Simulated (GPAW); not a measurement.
# Sr2TaGaO6 (I4/m): G0W0 with GPAW, start to end

Wanted: ground state, empty states, screening and self-energy for Sr2TaGaO6 (I4/m).

Calculated with GPAW 26.7.0; LDA and many-body steps on it, plane waves.

## (1) The structure

The structure is tetragonal, space group I4/m (No. 87). The conventional cell has a = 5.575 Å, b = 5.575 Å, c = 7.895 Å, α = 90.00°, β = 90.00°, γ = 90.00°. Nearest to Sr lie 12 O at 2.70 to 2.89 Å. Ta has 6 O at 1.97 to 1.98 Å nearest. Nearest to Ga lie 6 O at 1.97 to 1.98 Å. O has 1 Ga at 1.97 Å and 1 Ta at 1.97 Å and 4 Sr at 2.79 Å nearest. O has 1 Ga at 1.98 Å and 1 Ta at 1.98 Å and 4 Sr at 2.70 to 2.89 Å nearest. Farther neighbours and most contacts between anions are not listed.

The cell and positions come from the Crystallography Open Database and are kept as given unless a step says otherwise. Spin-orbit coupling is left out unless a step names it.

## (2) Ground state

This step: GPAW 26.7.0; DFT, LDA, plane waves, PAW.

The ground-state density comes first.

Input file run.py:

```python
import json
import numpy as np
from gpaw.mpi import world
from ase import Atoms
from gpaw import GPAW, PW, FermiDirac

atoms = Atoms(['Sr', 'Sr', 'Ta', 'Ga', 'O', 'O', 'O', 'O', 'O', 'O'],
    cell=[[-2.7876950000, 2.7876950000, 3.9474500000],
      [2.7876950000, -2.7876950000, 3.9474500000],
      [2.7876950000, 2.7876950000, -3.9474500000]],
    scaled_positions=[[0.7500000000, 0.2500000000, 0.5000000000],
      [0.2500000000, 0.7500000000, 0.5000000000],
      [0.5000000000, 0.5000000000, 0.0000000000],
      [0.0000000000, 0.0000000000, 0.0000000000],
      [0.2499000000, 0.2499000000, 0.0000000000],
      [0.7501000000, 0.7501000000, 0.0000000000],
      [0.2327000000, 0.2671000000, 0.4998000000],
      [0.2671000000, 0.7673000000, 0.0344000000],
      [0.7673000000, 0.7329000000, 0.5002000000],
      [0.7329000000, 0.2327000000, 0.9656000000]],
    pbc=(True, True, True))
calc = GPAW(mode=PW(600),
    xc='LDA',
    kpts={'size': (6, 6, 6), 'gamma': True},
    occupations=FermiDirac(0.001),
    nbands=-11,
    convergence={'density': 1e-6, 'bands': -3},
    maxiter=100,
    txt='gs.txt')
atoms.calc = calc
res = {'energy': atoms.get_potential_energy()}
kpts = calc.get_ibz_k_points()
res['kpts'] = kpts
res['eigenvalues'] = [calc.get_eigenvalues(kpt=k) for k in range(len(kpts))]
res['n_electrons'] = calc.get_number_of_electrons()
calc.write('gs.gpw')

if world.rank == 0:
    with open('result.json', 'w') as f:
        json.dump(res, f, default=lambda x: x.tolist())
```

Launch:

```
$ mpirun -n 4 gpaw python run.py
```

Numbers of over 12 decimals in the logs are rounded to 6 here.

What it wrote:

```text
__  _  _
 | _ |_)|_||  |
 |__||  | ||/\| - 26.7.0

Input parameters:
  mode=PW(ecut=600.0),
  convergence={'density': 1e-06, 'bands': -3},
  kpts=MonkhorstPack(size=(6, 6, 6), gamma=True),
  maxiter=100,
  nbands=-11,
  occupations=Occupations(name='fermi-dirac', width=0.001, fixmagmom=False),
  xc=XC(name='LDA')
  [... matrices ...]
Diagonalizing LCAO Hamiltonian
Converting LCAO to pw mode

        O

            O
        TaSr
           O
        O     OSr

        Ga   O

Atoms  # Å, Bohr magnetons
|   | symbol |         x |         y |         z |    initial magnetic moments |
| 0 |     Sr | -0.000000 |  2.787695 |  1.973725 | ( 0.0000,  0.0000,  0.0000) |
| 1 |     Sr |  2.787695 |  0.000000 |  1.973725 | ( 0.0000,  0.0000,  0.0000) |
| 2 |     Ta |  0.000000 |  0.000000 |  3.947450 | ( 0.0000,  0.0000,  0.0000) |
| 3 |     Ga |  0.000000 |  0.000000 |  0.000000 | ( 0.0000,  0.0000,  0.0000) |
| 4 |      O | -0.000000 |  0.000000 |  1.972936 | ( 0.0000,  0.0000,  0.0000) |
| 5 |      O | -0.000000 |  0.000000 |  5.921964 | ( 0.0000,  0.0000,  0.0000) |
| 6 |      O |  1.489187 |  1.297393 | -0.000000 | ( 0.0000,  0.0000,  0.0000) |
| 7 |      O |  1.490302 | -1.298508 |  3.947450 | ( 0.0000,  0.0000,  0.0000) |
| 8 |      O |  1.298508 |  1.490302 |  3.947450 | ( 0.0000,  0.0000,  0.0000) |
| 9 |      O |  1.297393 |  4.086203 | -0.000000 | ( 0.0000,  0.0000,  0.0000) |

Unit cell  # Å
| periodic |         x |         y |         z |  lengths |     angles |
|      yes | -2.787695 |  2.787695 |  3.947450 | 5.578965 | 120.042388 |
|      yes |  2.787695 | -2.787695 |  3.947450 | 5.578965 | 120.042388 |
|      yes |  2.787695 |  2.787695 | -3.947450 | 5.578965 |  89.926597 |

Number of symmetries: 8
Symmetry operations  # r_c * U_cc + t_c -> r_c
|   | kind |            matrix            |
| 0 |  C4  |  1, 1, 1,  0, 0,-1, -1, 0, 0 |
| 1 |  E   |  1, 0, 0,  0, 1, 0,  0, 0, 1 |
| 2 |  C2  |  0, 1, 0,  1, 0, 0, -1,-1,-1 |
| 3 |  S4  |  0, 0, 1, -1,-1,-1,  0, 1, 0 |
| 4 |  C4  |  0, 0,-1,  1, 1, 1,  0,-1, 0 |
| 5 |  σ   |  0,-1, 0, -1, 0, 0,  1, 1, 1 |
| 6 |  i   | -1, 0, 0,  0,-1, 0,  0, 0,-1 |
| 7 |  S4  | -1,-1,-1,  0, 0, 1,  1, 0, 0 |

BZ-sampling:
  Number of BZ points: 216
  Number of IBZ points: 36

  Monkhorst-Pack size: [6, 6, 6]
  Monkhorst-Pack shift: [0.083333, 0.083333, 0.083333]

K-points  # in reciprocal-cell coordinates
|     |                                coordinates |     weight |
|   0 | (  0.00000000,   0.00000000,   0.00000000) | 0.00462963 |
|   1 | (  0.16666667,  -0.16666667,   0.00000000) | 0.01851852 |
|   2 | (  0.16666667,  -0.16666667,   0.16666667) | 0.01851852 |
|   3 | (  0.16666667,   0.00000000,   0.00000000) | 0.03703704 |
|   4 | (  0.16666667,   0.16666667,  -0.16666667) | 0.00925926 |
|   5 | (  0.33333333,  -0.33333333,  -0.16666667) | 0.01851852 |
|   6 | (  0.33333333,  -0.33333333,   0.00000000) | 0.01851852 |
|   7 | (  0.33333333,  -0.33333333,   0.16666667) | 0.01851852 |
|   8 | (  0.33333333,  -0.33333333,   0.33333333) | 0.01851852 |
|   9 | (  0.33333333,  -0.16666667,  -0.16666667) | 0.03703704 |
| ... |                                            |            |
|  35 | (  0.50000000,   0.50000000,   0.50000000) | 0.00462963 |

Plane wave coefficients: 4111
Cutoff: 600.0 eV

Spin-components: 1 (collinear spins)
Bands:           47
Projectors:      51
Spin-degeneracy: 2
Datatype:        complex128

  Storage: CPU
  Wave functions: 111_292_992 bytes (27_823_248 per core)
  Projectors: 94_717_440 bytes (23_679_360 per core)
  [... matrices ...]
Parallelization:
  kpt:    4
  domain: 1
  band:   1

Density:
  Valence electrons: 72.0
  Components: 1
  Grid points: [32 32 32]
  Charge: 0.0  # |e|

Potential:
  Grid points: [32 32 32]

species:
  Sr:
    name:    Strontium
    Z:       38.0
    valence: 10
    core:    28
    charge:  0.0  # [|e|]
    compensation charges:
      type: gauss
      rc: 0.40  # [Å]
      lmax: 2
    cutoffs:
      filter: 2.39  # [Å]
      core: 1.85  # [Å]
    projectors
    | kind |    occ | energy [eV] | rcut [Å] |
    |   4s |  2.000 |     -40.901 |    1.291 |
    |   5s |  2.000 |      -3.641 |    1.291 |
    |   4p |  6.000 |     -22.864 |    1.291 |
    |    p |        |       4.348 |    1.291 |
    |    d |        |       0.000 |    1.254 |

    Using partial waves for Sr as LCAO basis

  Ta:
    name:    Tantalum
    Z:       73.0
    valence: 13
    core:    60
    charge:  0.0  # [|e|]
    compensation charges:
      type: gauss
      rc: 0.42  # [Å]
      lmax: 2
    cutoffs:
      filter: 2.36  # [Å]
      core: 3.45  # [Å]
    projectors
    | kind |    occ | energy [eV] | rcut [Å] |
    |   5s |  2.000 |     -72.979 |    1.365 |
    |   6s |  2.000 |      -5.599 |    1.365 |
    |   5p |  6.000 |     -39.590 |    1.349 |
    |   6p |  0.000 |      -1.483 |    1.349 |
    |   5d |  3.000 |      -3.794 |    1.307 |
    |    d |        |      23.417 |    1.307 |

    Using partial waves for Ta as LCAO basis

  Ga:
    name:    Gallium
    Z:       31.0
    valence: 3
    core:    28
    charge:  0.0  # [|e|]
    compensation charges:
      type: gauss
      rc: 0.37  # [Å]
      lmax: 2
    cutoffs:
      filter: 2.06  # [Å]
      core: 4.17  # [Å]
    projectors
    | kind |    occ | energy [eV] | rcut [Å] |
    |   4s |  2.000 |      -9.167 |    1.164 |
    |   4p |  1.000 |      -2.734 |    1.164 |
    |    s |        |      18.045 |    1.164 |
    |    p |        |      24.478 |    1.164 |
    |    d |        |       0.000 |    1.164 |

    Using partial waves for Ga as LCAO basis

  O:
    name:    Oxygen
    Z:       8.0
    valence: 6
    core:    2
    charge:  0.0  # [|e|]
    compensation charges:
      type: gauss
      rc: 0.21  # [Å]
      lmax: 2
    cutoffs:
      filter: 1.17  # [Å]
      core: 0.83  # [Å]
    projectors
    | kind |    occ | energy [eV] | rcut [Å] |
    |   2s |  2.000 |     -23.752 |    0.688 |
    |   2p |  4.000 |      -9.195 |    0.598 |
    |    s |        |       3.459 |    0.688 |
    |    p |        |      18.016 |    0.598 |
    |    d |        |       0.000 |    0.619 |

    Using partial waves for O as LCAO basis

Reference energy: -661691.294222  # eV

eigensolver:
  PPCG
  Converge bands: -3
  niter=2

density mixing:
  MSR1-Mixer
  Pratt-step length: 0.05
  Maximum mixing coefficient: 0.75
  Old densities: 10
  SVD Regularization: 0.005
  Good broyden scale: 1.0
  Trust region scale: 1.0
  Backstep threshold: 4.0
  History deletion threshold: 6.0
  Fourier metric: weight=20.0, sigma=0.015

occupation numbers:
  Fermi-Dirac:
    width: 0.0010  # eV

poisson solver:
  ecut: 4800.0  # eV

xc functional:
  name: None

Initialization done in: 2.634 s

convergence criteria:
- Maximum integral of absolute [dens]ity change: 1e-06 electrons / valence electron
- Maximum [total energy] change in last 3 cyles: 0.0005 eV / valence electron
- Maximum integral of absolute [eigenst]ate change: 4e-08 eV^2 / valence electron
maximum number of iterations: 100

SCF iterations
|iter     |     time |      energy | eigst |  dens |
|iter:   1|  |  -91.299388 | +0.61 |       |
|iter:   2|  |  -88.932840 | -0.08 | -0.86 |
|iter:   3|  |  -82.906651 | +0.17 | -0.92 |
|iter:   4|  |  -82.829365 | -0.47 | -1.49 |
|iter:   5|  |  -82.812961 | -0.90 | -1.74 |
|iter:   6|  |  -82.809517c| -1.27 | -2.17 |
|iter:   7|  |  -82.809599c| -1.64 | -2.98 |
|iter:   8|  |  -82.809598c| -1.92 | -3.73 |
|iter:   9|  |  -82.809599c| -2.02 | -4.21 |
|iter:  10|  |  -82.809599c| -2.26 | -4.69 |
|iter:  11|  |  -82.809599c| -2.49 | -5.29 |
|iter:  12|  |  -82.809599c| -2.51 | -5.78 |
|iter:  13|  |  -82.809599c| -2.67 | -6.30c|
|iter:  14|  |  -82.809599c| -2.92 | -7.14c|
|iter:  15|  |  -82.809599c| -3.20 | -7.77c|
|iter:  16|  |  -82.809599c| -2.60 | -8.56c|
|iter:  17|  |  -82.809599c| -2.80 | -8.93c|
|iter:  18|  |  -82.809599c| -3.09 | -9.42c|
|iter:  19|  |  -82.809599c| -3.44 |-10.19c|
|iter:  20|  |  -82.809599c| -3.59 |-10.52c|
|iter:  21|  |  -82.809599c| -3.81 |-11.01c|
|iter:  22|  |  -82.809599c| -3.76 |-11.16c|
|iter:  23|  |  -82.809599c| -3.85 |-11.61c|
|iter:  24|  |  -82.809599c| -3.79 |-11.71c|
|iter:  25|  |  -82.809599c| -3.89 |-11.75c|
|iter:  26|  |  -82.809599c| -2.46 |-11.78c|
|iter:  27|  |  -82.809599c| -3.97 |-11.86c|
|iter:  28|  |  -82.809599c| -4.07 |-12.50c|
[...]
|iter:  52|  |  -82.809599c| -7.05 |-14.88c|
|iter:  53|  |  -82.809599c| -7.02 |-15.07c|
|iter:  54|  |  -82.809599c| -7.24 |-15.09c|
|iter:  55|  |  -82.809599c| -7.30 |-14.92c|
|iter:  56|  |  -82.809599c| -7.35 |-15.21c|
|iter:  57|  |  -82.809599c| -7.41c|-15.35c|

Converged in 57 steps
SCF loop duration: 104.349 s (1.831 s/step)
Energy contributions relative to reference atoms: (reference = -661691.294222)
  [... matrices ...]
Energy contributions:
  Kinetic:          81.234144
  Coulomb:         -79.408884
  Zero:              0.331068
  External:          0.000000
  Xc:              -84.965926
  Entropy:          -0.000000
  Spinorbit:         0.000000
  ----------------------------
  Free energy:     -82.809599
  Extrapolated:    -82.809599

dipole moment: (-32.732598, -32.732598, 26.530185)  # |e|*Ang

Fermi level: 7.317
Eigenvalues  # (at kpt = [0.000, 0.000, 0.000])
| band index |      eig [eV] | occ [0-2] |
|          0 |       -60.879 |     2.000 |
|        ... |               |           |
|         28 |         5.040 |     2.000 |
|         29 |         5.040 |     2.000 |
|         30 |         5.584 |     2.000 |
|         31 |         5.593 |     2.000 |
|         32 |         5.593 |     2.000 |
|         33 |         6.089 |     2.000 |
|         34 |         6.176 |     2.000 |
|         35 |         6.176 |     2.000 |
|         36 |        10.116 |     0.000 |
[...]
|         40 |        11.454 |     0.000 |
|         41 |        11.640 |     0.000 |
|         42 |        12.820 |     0.000 |
|         43 |        12.835 |     0.000 |
|        ... |               |           |
|         46 |        15.797 |     0.000 |

Gap: 3.940 eV
Transition (v -> c):
  (s=0, k=0, n=35, [0.00, 0.00, 0.00]) -> (s=0, k=0, n=36, [0.00, 0.00, 0.00])
No difference between direct/indirect transitions
# Writing to gs.gpw (mode='')
  [... matrices ...]
```

It took 1.8 min on 4 MPI ranks of Arm Neoverse V2, shared host; peak memory 1 GiB; 7.2 min of CPU time.

This step gave:

* total energy: -82.8096 eV
* gap: 3.940 eV
* k of the valence top: 0, 0, 0
* k of the conduction bottom: 0, 0, 0
* least direct gap: 3.940 eV

The gap is direct, at Γ.

## (3) Bands along the symmetry lines

Levels along a band path, at the cheap level, show where the edges lie and whether the meshes to come will hold them.

Input file run.py:

```python
import json
import numpy as np
from gpaw.mpi import world
from gpaw import GPAW

path = [[0.000000, 0.000000, 0.000000],
    [0.000000, 0.000000, 0.062500],
    [0.000000, 0.000000, 0.125000],
    [0.000000, 0.000000, 0.187500],
    [0.000000, 0.000000, 0.250000],
    [0.000000, 0.000000, 0.312500],
    [0.000000, 0.000000, 0.375000],
    [0.000000, 0.000000, 0.437500],
    [0.000000, 0.000000, 0.500000],
    [0.031250, 0.031250, 0.468750],
    [0.062500, 0.062500, 0.437500],
    [0.093750, 0.093750, 0.406250],
    [0.125000, 0.125000, 0.375000],
    [0.156250, 0.156250, 0.343750],
    [0.187500, 0.187500, 0.312500],
    [0.218750, 0.218750, 0.281250],
    [0.250000, 0.250000, 0.250000],
    [0.218750, 0.281250, 0.218750],
    [0.187500, 0.312500, 0.187500],
    [0.156250, 0.343750, 0.156250],
    [0.125000, 0.375000, 0.125000],
    [0.093750, 0.406250, 0.093750],
    [0.062500, 0.437500, 0.062500],
    [0.031250, 0.468750, 0.031250],
    [0.000000, 0.500000, 0.000000],
    [0.000000, 0.437500, 0.000000],
    [0.000000, 0.375000, 0.000000],
    [0.000000, 0.312500, 0.000000],
    [0.000000, 0.250000, 0.000000],
    [0.000000, 0.187500, 0.000000],
    [0.000000, 0.125000, 0.000000],
    [0.000000, 0.062500, 0.000000],
    [0.000000, 0.000000, 0.000000],
    [0.062500, 0.062500, -0.062500],
    [0.125000, 0.125000, -0.125000],
    [0.187500, 0.187500, -0.187500],
    [0.250000, 0.250000, -0.250000],
    [0.312500, 0.312500, -0.312500],
    [0.375000, 0.375000, -0.375000],
    [0.437500, 0.437500, -0.437500],
    [0.500000, 0.500000, -0.500000],
    [0.484335, 0.515665, -0.484335],
    [0.468670, 0.531330, -0.468670],
    [0.453005, 0.546995, -0.453005],
    [0.437340, 0.562660, -0.437340],
    [0.421675, 0.578325, -0.421675],
    [0.406010, 0.593990, -0.406010],
    [0.390345, 0.609655, -0.390345],
    [0.374680, 0.625320, -0.374680],
    [-0.374680, 0.374680, 0.374680],
    [-0.327845, 0.327845, 0.327845],
    [-0.281010, 0.281010, 0.281010],
    [-0.234175, 0.234175, 0.234175],
    [-0.187340, 0.187340, 0.187340],
    [-0.140505, 0.140505, 0.140505],
    [-0.093670, 0.093670, 0.093670],
    [-0.046835, 0.046835, 0.046835],
    [0.000000, 0.000000, 0.000000],
    [-0.000000, 0.000000, 0.500000],
    [-0.031170, 0.031170, 0.500000],
    [-0.062340, 0.062340, 0.500000],
    [-0.093510, 0.093510, 0.500000],
    [-0.124680, 0.124680, 0.500000],
    [-0.155850, 0.155850, 0.500000],
    [-0.187020, 0.187020, 0.500000],
    [-0.218190, 0.218190, 0.500000],
    [-0.249360, 0.249360, 0.500000],
    [0.500000, 0.500000, -0.249360],
    [0.500000, 0.500000, -0.280690],
    [0.500000, 0.500000, -0.312020],
    [0.500000, 0.500000, -0.343350],
    [0.500000, 0.500000, -0.374680],
    [0.500000, 0.500000, -0.406010],
    [0.500000, 0.500000, -0.437340],
    [0.500000, 0.500000, -0.468670],
    [0.500000, 0.500000, -0.500000]]
calc = GPAW('gs.gpw').fixed_density(kpts=path,
    symmetry='off',
    nbands=46,
    convergence={'bands': 42},
    txt='bands.txt')
res = {}
kpts = calc.get_ibz_k_points()
res['kpts'] = kpts
res['eigenvalues'] = [calc.get_eigenvalues(kpt=k) for k in range(len(kpts))]
res['n_electrons'] = calc.get_number_of_electrons()

if world.rank == 0:
    with open('result.json', 'w') as f:
        json.dump(res, f, default=lambda x: x.tolist())
```

Launch:

```
$ mpirun -n 4 gpaw python run.py
```

What it wrote:

```text
Diagonalizing LCAO Hamiltonian
Converting LCAO to pw mode
convergence criteria:
- Maximum integral of absolute [eigenst]ate change: 4e-08 eV^2 / valence electron
maximum number of iterations: 100

SCF iterations
|iter     |     time |      energy | eigst |  dens |
|iter:   1|  |             | +0.53 |       |
|iter:   2|  |             | -0.20 |       |
|iter:   3|  |             | -0.39 |       |
[...]
|iter:  48|  |             | -5.65 |       |
|iter:  49|  |             | -5.70 |       |
[... further lines of this kind ...]
|iter:  84|  |             | -7.42c|       |
SCF steps: 84
  __  _  _
 | _ |_)|_||  |
 |__||  | ||/\| - 26.7.0

Input parameters:
  mode=PW(ecut=600.0),
  convergence={'bands': 42},
  gpts=array([32, 32, 32]),
  kpts=KPoints(kpts=array([[ 0.      ,  0.      ,  0.      ],
         [ 0.      ,  0.      ,  0.0625  ],
         [ 0.      ,  0.      ,  0.125   ],
         [ 0.      ,  0.      ,  0.1875  ],
[...]
[ 0.484335,  0.515665, -0.484335],
[...]
[ 0.453005,  0.546995, -0.453005],
[...]
[ 0.421675,  0.578325, -0.421675],
[...]
[ 0.390345,  0.609655, -0.390345],
[...]
[-0.37468 ,  0.37468 ,  0.37468 ],
         [-0.327845,  0.327845,  0.327845],
         [-0.28101 ,  0.28101 ,  0.28101 ],
         [-0.234175,  0.234175,  0.234175],
         [-0.18734 ,  0.18734 ,  0.18734 ],
         [-0.140505,  0.140505,  0.140505],
[...]
[-0.046835,  0.046835,  0.046835],
[...]
[-0.21819 ,  0.21819 ,  0.5     ],
         [-0.24936 ,  0.24936 ,  0.5     ],
[...]
[ 0.5     ,  0.5     , -0.43734 ],
         [ 0.5     ,  0.5     , -0.46867 ],
         [ 0.5     ,  0.5     , -0.5     ]])),
  maxiter=100,
  nbands=46,
  occupations=Occupations(name='fermi-dirac', width=0.001, fixmagmom=False),
  parallel={},
  symmetry=Symmetry(point_group=False, time_reversal=False),
  xc=XC(name='LDA')
```

Wall time 4.3 min (4 MPI ranks); peak memory 1.4 GiB; 17 min of CPU time.

Numbers from this step:

| Quantity | Value |
| --- | --- |
| gap | 3.940 eV |
| k of the valence top | 0, 0, 0 |
| k of the conduction bottom | 0, 0, 0 |
| least direct gap | 3.940 eV |

The gap is 3.940 eV, as in the run before at this level.

The electronic bands at the labelled points (eV, zero at the top of the highest filled band):

```
     point  band 33  band 34  band 35  band 36  band 37  band 38  band 39  band 40
         Γ    -0.58    -0.09     0.00     0.00     3.94     3.94     3.97     5.07
   halfway    -0.90    -0.56    -0.54    -0.03     4.02     4.54     4.56     5.91
         X    -1.49    -0.96    -0.96    -0.06     4.11     4.74     5.15     5.48
   halfway    -1.14    -1.09    -1.06    -0.19     4.25     4.89     4.97     5.64
         P    -1.46    -1.24    -0.55    -0.55     4.58     4.58     4.99     5.93
   halfway    -0.97    -0.74    -0.60    -0.56     4.48     4.50     4.78     6.42
         N    -0.65    -0.56    -0.52    -0.49     4.33     4.40     4.47     7.14
   halfway    -0.56    -0.39    -0.36    -0.20     4.16     4.22     4.26     6.01
         Γ    -0.58    -0.09     0.00     0.00     3.94     3.94     3.97     5.07
   halfway    -0.88    -0.54    -0.54    -0.07     4.04     4.56     4.56     5.90
         M    -1.56    -0.93    -0.93    -0.09     4.13     5.09     5.16     5.16
   halfway    -1.38    -1.10    -0.89    -0.14     4.18     5.10     5.12     5.26
         S    -1.13    -1.07    -0.79    -0.29     4.29     4.95     5.00     5.70
jump to S0    -1.13    -1.07    -0.79    -0.29     4.29     4.95     5.00     5.70
   halfway    -0.62    -0.48    -0.44    -0.25     4.28     4.33     4.41     6.28
         Γ    -0.58    -0.09     0.00     0.00     3.94     3.94     3.97     5.07
 jump to X    -1.49    -0.96    -0.96    -0.06     4.11     4.74     5.15     5.48
   halfway    -1.13    -1.10    -1.00    -0.18     4.24     4.79     5.15     5.55
         R    -1.43    -1.24    -0.54    -0.53     4.55     4.58     5.16     5.78
 jump to G    -1.43    -1.24    -0.54    -0.53     4.55     4.58     5.16     5.78
   halfway    -1.10    -1.09    -1.03    -0.20     4.25     4.97     5.16     5.40
         M    -1.56    -0.93    -0.93    -0.09     4.13     5.09     5.16     5.16
```

(Continued in part 2 of 2.)

[Paths, hosts, dates, memory and timing lines, banners, echoed tables and standing remarks are left out of the program output.]

[Logs are printed without paths, hosts, clocks, repeated set-up lines and the standing remarks that a program may print on its own settings, such as how far it seeks lower states.]

[Runs of the session that timed out or met a known fault of the program may be left out.]

[Hosts, paths, dates, database ids (printed as entryN), source tags and the programs' standing remarks are cut or masked in the printed files.]
